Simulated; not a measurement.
## Optical spectrum of EuH2O2 (model structure), level by level

How far do the settings move the optical read-outs of EuH2O2 (model structure)? The cell was made here by substitution or stacking, whether or not such a phase is known.

Method: DFT, PBE+U, plane-wave PAW, default files, scalar-relativistic, independent-particle optical response without local fields.

### 1. The starting structure

The cell holds 5 atoms: 1 Eu, 2 O and 2 H. Cell: a = 3.781 Å, b = 3.781 Å, c = 32.668 Å, α = 90.0°, β = 90.0°, γ = 120.0°. All Ca replaced by Eu in a single layer of CaH2O2. Vacuum lies along c. The height across the vacuum is the one that the program set for its solve, not the one typed.

### 2. Relaxation

Spectra hang on bond lengths, so the cell is first brought to its minimum.

This step: DFT, PBE+U, plane-wave PAW, default files, scalar-relativistic, relaxation.

Input file input.yaml:

```yaml
crystal:
  lattice:
    - [3.78106, 0.0, 0.0]
    - [-1.89053, 3.27449401, 0.0]
    - [0.0, 0.0, 20.208727]
  atoms:
    - { symbol: Eu, position: [0.66666667, 0.33333333, 0.5], spin: 7.0 }
    - { symbol: O, position: [0.0, 0.0, 0.5599339] }
    - { symbol: O, position: [0.33333333, 0.66666667, 0.4400661] }
    - { symbol: H, position: [0.0, 0.0, 0.60970386] }
    - { symbol: H, position: [0.33333333, 0.66666667, 0.39029614] }
  periodic: [true, true, false]
magnetization:
  spin_polarized: true
kpoints:
  mp_grid: { grid: [8, 8, 1] }
scf:
  occupations: { method: fermi_dirac, width: 0.05 }
hamiltonian:
  xc: pbe
  pseudopotentials: { kind: paw }
  hubbard: [{ species: Eu, l: f, u_eff: 6 }]
output:
  forces: true
  stress: true
relax:
  f_tol: 0.02
  max_steps: 50
  cell: {}
```

Command:

```sh
$ dft run input.yaml --threads 4 --pin off --max-ram 8192MiB --backend cpu --events-out ev --progress --plain --runs-dir out
```

Numbers of over 12 decimals in the logs are rounded to 6 here.

The log of the run:

```text
[...]
- [3.916618, 0, 0]
    - [-1.958309, 3.391890, 0]
    - [0, 0, 32.667901]
  atoms:
    - { symbol: Eu, position: [0.666667, 0.333333, 0.309306] }
    - { symbol: O, position: [-5.5511151231257815e-17, -1.480297360652338e-17, 0.345798] }
    - { symbol: O, position: [0.333333, 0.666667, 0.272813] }
    - { symbol: H, position: [-5.5511151231257815e-17, -1.4802973606523374e-17, 0.375423] }
    - { symbol: H, position: [0.333333, 0.666667, 0.243188] }
[key lines of the parts left out:]
SCF converged after 8 iterations
Magnetization: 7.0000 μB (19.0000 up, 12.0000 down)
Free energy (F): -9936.746988 eV
Fermi energy:    -1.980207 eV
P = ½ c Tr σ = 0.0171 N/m
```

Run time: 37 s. Hardware: 4 threads of Intel Xeon Platinum 8488C (Sapphire Rapids), shared host; peak memory 1 GiB.

With the open boundary the program solves in a cell lengthened to 32.7 Å along the normal; volumes below are of that cell.

The steps of the relaxation:

| step | energy less that of the first step (eV) | largest force component (eV/Å) | volume (Å³) |
| --- | --- | --- | --- |
| 1 | 0.0000 | 1.8853 | 404.46 |
| 2 | -0.0874 | 0.5328 | 421.72 |
| 3 | -0.0986 | 0.3484 | 435.19 |
| 4 | -0.1080 | 0.0169 | 430.06 |
| 5* | -0.1281 | 0.0194 | 430.06 |
| 6 | -0.1274 | 0.0274 | 432.76 |
| 7 | -0.1269 | 0.0101 | 433.98 |
| 8* | -0.1293 | 0.0095 | 433.98 |
| 8* | -0.1293 | 0.0095 | 433.98 |

Relaxation steps marked * repeat the geometry before them on a plane-wave basis chosen anew for their cell, so energy and pressure can jump there.

The run keeps the 12 symmetry operations that it works with, so distortions that break them were not tested.

| cell as run | before | after | change |
| --- | --- | --- | --- |
| a (Å) | 3.781 | 3.917 | +3.6 % |
| b (Å) | 3.781 | 3.917 | +3.6 % |

The atoms that moved most (Å, along periodic axes as changes of fractional coordinates times the final cell, across vacuum about the mean position):

| atom | dx | dy | dz | length |
| --- | --- | --- | --- | --- |
| H4 | 0.000 | 0.000 | -0.057 | 0.057 |
| H5 | 0.000 | 0.000 | 0.057 | 0.057 |
| O2 | 0.000 | 0.000 | -0.019 | 0.019 |
| O3 | 0.000 | 0.000 | 0.019 | 0.019 |

The relaxed structure:

```xyz
5
Lattice="3.9166 0.0000 0.0000 -1.9583 3.3919 0.0000 0.0000 0.0000 32.6679" Properties=species:S:1:pos:R:3
Eu    1.9583    1.1306   10.1044
O     0.0000    0.0000   11.2965
O     0.0000    2.2613    8.9122
H     0.0000    0.0000   12.2643
H     0.0000    2.2613    7.9444
```

The relaxation ends with a largest force component of 0.0095 eV/Å.

### 3. Spectrum

The spectrum is a sum over vertical transitions between filled and empty bands at the fixed density, so many empty bands are needed.

This step: DFT, PBE+U, plane-wave PAW, default files, scalar-relativistic, independent-particle optical response without local fields.

input.yaml, the sections that differ from step 2:

```yaml
crystal:
  lattice:
    - [3.9166177126, 0.0, 0.0]
    - [-1.9583088563, 3.391890436, 0.0]
    - [0.0, 0.0, 19.32]
  atoms:
    - { symbol: Eu, position: [0.6666666667, 0.3333333333, 0.5], spin: 7.0 }
    - { symbol: O, position: [0.0, 0.0, 0.5617052501] }
    - { symbol: O, position: [0.3333333333, 0.6666666667, 0.4382947499] }
    - { symbol: H, position: [0.0, 0.0, 0.6117977587] }
    - { symbol: H, position: [0.3333333333, 0.6666666667, 0.3882022413] }
scf:
  occupations: { method: gaussian, width: 0.02 }
output:
  optics:
    e_range: [0, 15]
    de: 0.05
    sigma: 0.05
    nscf_kmesh: { grid: [12, 12, 1] }
    bands: { spectra_wanted_up_to: 15 }
# magnetization, kpoints, hamiltonian: as in step 2
# relax: removed
```

The log of the run:

```text
[...]
Crystal: 5 atoms, lattice volume = 256.661 Å³
Basis set: ecut = 420 eV, 5057 PW (Γ)
Bands: 29, of which v1, the nominal top of the filled ones, is band 16 counted from 1 (15 counted from 0)
[...]
k-points: 10 of 64
[...]
SCF 1 converged in 9 iterations: F = -9936.747205 eV  dr2 = 6.10e-13
[...]
SCF converged after 16 iterations (7 of them in the search for the orbital order of the open f shells)
Magnetization: 7.0000 μB (19.0000 up, 12.0000 down)
[...]
Free energy (F): -9936.747205 eV
[...]
Fermi energy:    0.281818 eV
[...]
(head of the table of spectra)
# eps_inf(xx yy zz) = 1.586106 1.586106 1.521457
# eps_inf_bands = all
# eps_inf_summed_bands(xx yy zz) = 1.554064 1.554064 1.495231
# eps_inf_completed(xx yy zz) = 1.586106 1.586106 1.521457
# k_sum = mesh_cells
# eps2_relative_error = 0.0019
# eps_inf_relative_error = 0.0050
# f_sum_n_eff(xx yy zz) = 15.954769 15.954769 17.771123 of n_electrons = 31.000000
# f_sum_n_eff_momentum_only(xx yy zz) = 19.060651 19.060651 20.867352
# n_bands = 77
# n_bands_set_by = photon_energy
# valid_up_to_ev = 19.645035
# evaluated_top_ev = 62.600000
# all_electron_strengths = true
# band_completion = completed
# lanczos_steps = 8
# wanted_up_to_ev = 15.000000
# change_inside_cells = 0.0007 (estimated)
```

Wall time 39 s (4 threads); peak memory 1.6 GiB.

This step gave:

* magnetization: 7 μB
* absolute magnetization: 7.100 μB
* site moments: 6.769, -0.01095, -0.01095, 3.14e-4, 3.14e-4 μB
* static polarisability along x: 0.9011 Å
* onset (0.5 % absorbance, or the direct gap if higher): 3.572 eV
* strongest absorbance peak: 11.25 eV
* peak absorbance: 9.597 %
* least direct gap on the mesh: 1.234 eV
* bands summed: 77
* spectra valid up to: 19.65 eV
* program's estimate of the k-sum error in Im epsilon: 0.19 %
* electrons in the f-sum: 15.95

The absorbance of the free sheet, E ∥ x or y has structure finer than the step of the table below, so its rows give means over 0.5 eV, whole bins alone (the curve runs from 0 to 15 eV). Peaks (eV: height): 7.95: 6.20, 10.50: 6.78, 11.25: 9.59, 11.70: 8.51, 12.05: 6.16, 12.80: 4.47, 14.75: 3.82.

Table of absorbance of the free sheet, E ∥ x or y by photon energy; means over each step:

photon energy (eV), absorbance of the free sheet, E ∥ x or y (%) and a bar from the least value:
```
      0.5       0.00 
      1.0       0.01 
      1.5       0.08 
      2.0       0.07 
      2.5       0.10 
      3.0       0.11 
      3.5       0.42 ##
      4.0       2.03 ########
      4.5       2.20 ########
      5.0       1.84 #######
      5.5       1.64 ######
      6.0       1.49 ######
      6.5       2.29 #########
      7.0       3.61 ##############
      7.5       4.26 ################
      8.0       5.30 ####################
      8.5       3.78 ##############
      9.0       3.26 ############
      9.5       3.71 ##############
     10.0       4.91 ###################
     10.5       5.82 ######################
     11.0       7.85 ##############################
     11.5       7.48 #############################
     12.0       5.48 #####################
     12.5       3.47 #############
     13.0       3.61 ##############
     13.5       3.15 ############
     14.0       2.86 ###########
     14.5       3.19 ############
```

### 4. Line width, 0.3 eV

The broadening is typed; it stands in for lifetimes and for the finite mesh, and it sets peak heights.

input.yaml: that of step 3 with these lines changed.

```diff
@@ -25,3 +25,3 @@
     de: 0.05
-    sigma: 0.05
+    sigma: 0.3
     nscf_kmesh: { grid: [12, 12, 1] }
```

The log of the run:

```text
[...]
Crystal: 5 atoms, lattice volume = 256.661 Å³
Basis set: ecut = 420 eV, 5057 PW (Γ)
Bands: 29, of which v1, the nominal top of the filled ones, is band 16 counted from 1 (15 counted from 0)
[...]
k-points: 10 of 64
[...]
SCF 1 converged in 9 iterations: F = -9936.747205 eV  dr2 = 6.10e-13
[...]
SCF converged after 16 iterations (7 of them in the search for the orbital order of the open f shells)
Magnetization: 7.0000 μB (19.0000 up, 12.0000 down)
[...]
Free energy (F): -9936.747205 eV
[...]
Fermi energy:    0.281818 eV
[...]
(head of the table of spectra)
# eps_inf(xx yy zz) = 1.587163 1.587163 1.521982
# eps_inf_bands = all
# eps_inf_summed_bands(xx yy zz) = 1.557428 1.557428 1.497281
# eps_inf_completed(xx yy zz) = 1.587163 1.587163 1.521982
# k_sum = mesh_cells
# eps2_relative_error = 0.0081
# eps_inf_relative_error = 0.0056
# f_sum_n_eff(xx yy zz) = 16.300451 16.300451 18.008331 of n_electrons = 31.000000
# f_sum_n_eff_momentum_only(xx yy zz) = 19.368489 19.368489 21.078603
# n_bands = 81
# n_bands_set_by = photon_energy
# valid_up_to_ev = 19.871294
# evaluated_top_ev = 64.850000
# all_electron_strengths = true
# band_completion = completed
# lanczos_steps = 7
# wanted_up_to_ev = 15.000000
# change_inside_cells = 0.0006 (estimated)
```

Run time: 36 s. Hardware: 4 threads; peak memory 1.4 GiB; 2.1 min of CPU time.

Read-outs, printed or worked out from the files:

```
static polarisability along x                         : 0.9027 Å
onset (0.5 % absorbance, or the direct gap if higher) : 3.519 eV
strongest absorbance peak                             : 11.20 eV
peak absorbance                                       : 8.102 %
bands summed                                          : 81
spectra valid up to                                   : 19.87 eV
program's estimate of the k-sum error in Im epsilon   : 0.81 %
electrons in the f-sum                                : 16.30
```

The absorbance of the free sheet has structure finer than the step of the table below, so its rows give means over 0.5 eV, whole bins alone (the curve runs from 0 to 15 eV). Peaks (eV: height): base run 7.95: 6.20, 10.50: 6.78, 11.25: 9.59, 11.70: 8.51, 12.05: 6.16, 12.80: 4.47, 14.75: 3.82; line width, 0.3 eV 8.00: 5.14, 11.20: 8.10.

The runs together. The absorbance of the free sheet by photon energy; means over each step:

| photon energy (eV) | base run (%) | line width, 0.3 eV (%) |
| --- | --- | --- |
| 0.5 | 0 | 1.2e-4 |
| 1.0 | 0.00697 | 0.0171 |
| 1.5 | 0.0808 | 0.0666 |
| 2.0 | 0.0696 | 0.0729 |
| 2.5 | 0.0996 | 0.0984 |
| 3.0 | 0.114 | 0.124 |
| 3.5 | 0.420 | 0.527 |
| 4.0 | 2.03 | 1.86 |
| 4.5 | 2.20 | 2.18 |
| 5.0 | 1.84 | 1.88 |
| 5.5 | 1.64 | 1.65 |
| 6.0 | 1.49 | 1.58 |
| 6.5 | 2.29 | 2.31 |
| 7.0 | 3.61 | 3.54 |
| 7.5 | 4.26 | 4.33 |
| 8.0 | 5.30 | 5.00 |
| 8.5 | 3.78 | 3.92 |
| 9.0 | 3.26 | 3.36 |
| 9.5 | 3.71 | 3.83 |
| 10.0 | 4.91 | 4.85 |
| 10.5 | 5.82 | 5.91 |
| 11.0 | 7.85 | 7.55 |
| 11.5 | 7.48 | 7.40 |
| 12.0 | 5.48 | 5.51 |
| 12.5 | 3.47 | 3.80 |
| 13.0 | 3.61 | 3.51 |
| 13.5 | 3.15 | 3.13 |
| 14.0 | 2.86 | 2.93 |
| 14.5 | 3.19 | 3.12 |

The static polarisability hardly moves (0.9011 to 0.9027 Å), the least direct gap stays at 1.23 eV, the onset goes from 3.57 to 3.52 eV and the strongest peak stays at 11.2 eV, at about the same cost.

### 5. Uniaxial strain, x -2.0 %

How does the response follow a deformation of the cell?

input.yaml: that of step 4 with these lines changed.

```diff
@@ -2,4 +2,4 @@
   lattice:
-    - [3.9166177126, 0.0, 0.0]
-    - [-1.9583088563, 3.391890436, 0.0]
+    - [3.8382853583, 0.0, 0.0]
+    - [-1.9191426792, 3.391890436, 0.0]
     - [0.0, 0.0, 19.32]
@@ -25,3 +25,3 @@
     de: 0.05
-    sigma: 0.3
+    sigma: 0.05
     nscf_kmesh: { grid: [12, 12, 1] }
```

The log of the run:

```text
[...]
Crystal: 5 atoms, lattice volume = 251.528 Å³
Basis set: ecut = 420 eV, 4941 PW (Γ)
Bands: 29, of which v1, the nominal top of the filled ones, is band 16 counted from 1 (15 counted from 0)
[...]
k-points: 21 of 64
[...]
SCF 1 converged in 9 iterations: F = -9936.737828 eV  dr2 = 7.91e-13
[...]
SCF converged after 16 iterations (7 of them in the search for the orbital order of the open f shells)
Magnetization: 7.0000 μB (19.0000 up, 12.0000 down)
[...]
Free energy (F): -9936.737828 eV
[...]
Fermi energy:    0.399007 eV
[...]
(head of the table of spectra)
# eps_inf(xx yy zz) = 1.600502 1.600389 1.534609
# eps_inf_bands = all
# eps_inf_summed_bands(xx yy zz) = 1.567823 1.567663 1.507891
# eps_inf_completed(xx yy zz) = 1.600502 1.600389 1.534609
# k_sum = mesh_cells
# eps2_relative_error = 0.0016
# eps_inf_relative_error = 0.0050
# f_sum_n_eff(xx yy zz) = 15.969719 15.955048 17.783110 of n_electrons = 31.000000
# f_sum_n_eff_momentum_only(xx yy zz) = 19.066279 19.058149 20.865514
# n_bands = 76
# n_bands_set_by = photon_energy
# valid_up_to_ev = 19.382457
# evaluated_top_ev = 62.600000
# all_electron_strengths = true
# band_completion = completed
# lanczos_steps = 8
# wanted_up_to_ev = 15.000000
# change_inside_cells = 0.0007 (estimated)
```

Run time: 70 s. Hardware: 4 threads; peak memory 2.3 GiB.

Numbers from this step:

```
absolute magnetization                                : 7.101 μB
site moments                                          : 6.755, -0.01114, -0.01114, 3.54e-4, 3.54e-4 μB
static polarisability along x                         : 0.9232 Å
onset (0.5 % absorbance, or the direct gap if higher) : 3.475 eV
strongest absorbance peak                             : 11.40 eV
peak absorbance                                       : 10.61 %
least direct gap on the mesh                          : 1.126 eV
bands summed                                          : 76
spectra valid up to                                   : 19.38 eV
program's estimate of the k-sum error in Im epsilon   : 0.16 %
electrons in the f-sum                                : 15.97
```

The atoms keep their fractional positions in the strained cell; they aren't relaxed.

The static polarisability goes from 0.901 to 0.923 Å, the least direct gap goes from 1.23 to 1.13 eV, the onset goes from 3.57 to 3.48 eV and the strongest peak goes from 11.2 to 11.4 eV, at 1.8 times the base run's time.

### 6. One more variant

In this try the input is made faulty on purpose, to show what that does.

input.yaml: that of step 5 with these lines changed.

```diff
@@ -2,4 +2,4 @@
   lattice:
-    - [3.8382853583, 0.0, 0.0]
-    - [-1.9191426792, 3.391890436, 0.0]
+    - [3.9166177126, 0.0, 0.0]
+    - [-1.9583088563, 3.391890436, 0.0]
     - [0.0, 0.0, 19.32]
@@ -17,2 +17,3 @@
   occupations: { method: gaussian, width: 0.02 }
+  max_iter: 60
 hamiltonian:
@@ -28 +29,2 @@
     bands: { spectra_wanted_up_to: 15 }
+    CSHIFT: 2000
```

The log of the run:

```text
Error: YAML parse error: error: line 30 column 5: unknown field `CSHIFT`, expected one of e_range, de, sigma, scheme, scissors, drude_damping, nscf_kmesh, kdotp_interpolation, bands, direct_gap_floor, off_mesh_gap_check, smearing_carriers
  --> <input>:30:5
   |
28 |     nscf_kmesh: { grid: [12, 12, 1] }
29 |     bands: { spectra_wanted_up_to: 15 }
30 |     CSHIFT: 2000
   |     ^ unknown field `CSHIFT`, expected one of e_range, de, sigma, scheme, scissors, drude_damping, nscf_kmesh, kdotp_interpolation, bands, direct_gap_floor, off_mesh_gap_check, smearing_carriers
```

Wall time 0.03 s (4 threads); peak memory 0.031 GiB.

The run ended with an error.

The program's message: “Error: YAML parse error: error: line 30 column 5: unknown field `CSHIFT`, expected one of e_range, de, sigma, scheme, scissors, drude_damping, nscf_kmesh, kdotp_interpolation, bands, direct_gap_floor, …”

The change that led to it: output.optics.CSHIFT = 2000.

The cure is to go back to the base run's input.

### 7. Scissors of 1 eV

The gap is opened by hand; the transitions move up and the static response falls.

input.yaml: that of step 6 with these lines changed.

```diff
@@ -17,3 +17,2 @@
   occupations: { method: gaussian, width: 0.02 }
-  max_iter: 60
 hamiltonian:
@@ -27,4 +26,4 @@
     sigma: 0.05
+    scissors: 1.0
     nscf_kmesh: { grid: [12, 12, 1] }
     bands: { spectra_wanted_up_to: 15 }
-    CSHIFT: 2000
```

The log of the run:

```text
[...]
Crystal: 5 atoms, lattice volume = 256.661 Å³
Basis set: ecut = 420 eV, 5057 PW (Γ)
Bands: 29, of which v1, the nominal top of the filled ones, is band 16 counted from 1 (15 counted from 0)
[...]
k-points: 10 of 64
[...]
SCF 1 converged in 9 iterations: F = -9936.747205 eV  dr2 = 6.10e-13
[...]
SCF converged after 16 iterations (7 of them in the search for the orbital order of the open f shells)
Magnetization: 7.0000 μB (19.0000 up, 12.0000 down)
[...]
Free energy (F): -9936.747205 eV
[...]
Fermi energy:    0.281818 eV
[...]
(head of the table of spectra)
# eps_inf(xx yy zz) = 1.517596 1.517596 1.472881
# eps_inf_bands = all
# eps_inf_summed_bands(xx yy zz) = 1.482242 1.482242 1.444030
# eps_inf_completed(xx yy zz) = 1.517596 1.517596 1.472881
# k_sum = mesh_cells
# eps2_relative_error = 0.0019
# eps_inf_relative_error = 0.0053
# f_sum_n_eff(xx yy zz) = 15.406272 15.406272 17.361708 of n_electrons = 31.000000
# f_sum_n_eff_momentum_only(xx yy zz) = 18.573494 18.573494 20.471418
# n_bands = 71
# n_bands_set_by = photon_energy
# valid_up_to_ev = 19.049463
# evaluated_top_ev = 61.500000
# all_electron_strengths = true
# band_completion = completed
# lanczos_steps = 8
# wanted_up_to_ev = 15.000000
# change_inside_cells = 0.0005 (estimated)
```

Run time: 43 s. Hardware: 4 threads; peak memory 1.5 GiB.

Read-outs, printed or worked out from the files:

* absolute magnetization: 7.100 μB
* site moments: 6.769, -0.01095, -0.01095, 3.14e-4, 3.14e-4 μB
* static polarisability along x: 0.7958 Å
* onset (0.5 % absorbance, or the direct gap if higher): 4.559 eV
* strongest absorbance peak: 12.25 eV
* peak absorbance: 10.36 %
* least direct gap on the mesh: 2.234 eV
* bands summed: 71
* spectra valid up to: 19.05 eV
* program's estimate of the k-sum error in Im epsilon: 0.19 %
* electrons in the f-sum: 15.41

The absorbance of the free sheet has structure finer than the step of the table below, so its rows give means over 0.5 eV, whole bins alone (the curve runs from 0 to 15 eV). Peaks (eV: height): base run 7.95: 6.20, 10.50: 6.78, 11.25: 9.59, 11.70: 8.51, 12.05: 6.16, 12.80: 4.47, 14.75: 3.82; scissors of 1 eV 5.20: 3.32, 8.95: 6.92, 11.50: 7.37, 12.25: 10.4, 12.70: 9.16, 13.05: 6.64, 13.80: 4.81.

The runs together. Absorbance of the free sheet against photon energy; means over each step:

| photon energy (eV) | base run (%) | scissors of 1 eV (%) |
| --- | --- | --- |
| 0.5 | 0 | 0 |
| 1.0 | 0.00697 | 0 |
| 1.5 | 0.0808 | 0 |
| 2.0 | 0.0696 | 0.0126 |
| 2.5 | 0.0996 | 0.137 |
| 3.0 | 0.114 | 0.104 |
| 3.5 | 0.420 | 0.139 |
| 4.0 | 2.03 | 0.151 |
| 4.5 | 2.20 | 0.536 |
| 5.0 | 1.84 | 2.51 |
| 5.5 | 1.64 | 2.67 |
| 6.0 | 1.49 | 2.20 |
| 6.5 | 2.29 | 1.94 |
| 7.0 | 3.61 | 1.73 |
| 7.5 | 4.26 | 2.64 |
| 8.0 | 5.30 | 4.10 |
| 8.5 | 3.78 | 4.80 |
| 9.0 | 3.26 | 5.92 |
| 9.5 | 3.71 | 4.20 |
| 10.0 | 4.91 | 3.61 |
| 10.5 | 5.82 | 4.08 |
| 11.0 | 7.85 | 5.38 |
| 11.5 | 7.48 | 6.33 |
| 12.0 | 5.48 | 8.50 |
| 12.5 | 3.47 | 8.08 |
| 13.0 | 3.61 | 5.91 |
| 13.5 | 3.15 | 3.74 |
| 14.0 | 2.86 | 3.87 |
| 14.5 | 3.19 | 3.38 |

The static polarisability goes from 0.901 to 0.796 Å, the least direct gap goes from 1.23 to 2.23 eV, the onset goes from 3.57 to 4.56 eV and the strongest peak goes from 11.2 to 12.2 eV, at about the same cost.

(Continued in part 2 of 2.)

[Logs are printed without paths, hosts, clocks, repeated set-up lines and the standing remarks that a program may print on its own settings, such as how far it seeks lower states.]

[Hosts, paths, dates, database ids (printed as entryN), source tags and the programs' standing remarks are cut or masked in the printed files.]
